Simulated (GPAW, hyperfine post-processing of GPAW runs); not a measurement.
# Reading the 17O spectrum of CsK2CoO2

Calculated values: DFT, revPBE+U, plane-wave PAW, GPAW setups, collinear spin, scalar-relativistic (GPAW), contact and point-dipole shifts scaled to 320 K with Θ = 0 K (a pure Curie law); spin-only moments, above the ordering temperature.

```
Cs Co K O
1.0
    10.52342    0.00000    0.00000
     0.00168    5.26188    0.00000
     2.62597    2.62981    4.89206
Cs Co K O
2 2 4 4
Direct
  0.00000 0.00000 0.00000
  0.50000 0.00000 0.00000
  0.25000 0.50000 0.00000
  0.75000 0.50000 0.00000
  0.37499 0.25013 0.49992
  0.87499 0.25013 0.49992
  0.12501 0.74987 0.50008
  0.62501 0.74987 0.50008
  0.34174 0.68356 0.63297
  0.84174 0.68356 0.63297
  0.15826 0.31644 0.36703
  0.65826 0.31644 0.36703
```

17O MAS at 4.7 T (27.1 MHz), 40 kHz, 320 K; contact and dipolar shift alone, no orbital or quadrupolar part; lines under 1.5 % of the strongest are left out. Lines of the NMR spectrum (strongest = 100):

```
position (ppm)  intensity
       -2936.8         12
       -1462.9        100
          11.0        8.5
        1484.9        2.5
```

Q: Find the isotropic shifts among the lines and assign them to the O sites.

Sidebands are spaced by 1474 ppm (the spinning rate over the resonance of 27.1 MHz). An isotropic line need not be the tallest: it is the area-weighted centre of its own family of sidebands, and the one that stays put when the rate is changed. Isotropic shifts: -1463 ppm for atom 9 and the 3 atoms equivalent to it (bonded to 1 Co at 1.80 Å), reduced anisotropy 1773 ppm.

Run time: 2.8 min on 4 MPI ranks of Arm Neoverse V1, shared host (GPAW, SCF, revPBE+U, spin-polarised, CsK2CoO2, 12 atoms, k-mesh 2×4×4, cutoff 500 eV).

[Logs are printed without paths, hosts, clocks, repeated set-up lines and the standing remarks that a program may print on its own settings, such as how far it seeks lower states.]

[Hosts, paths, dates, database ids (printed as entryN), source tags and the programs' standing remarks are cut or masked in the printed files.]
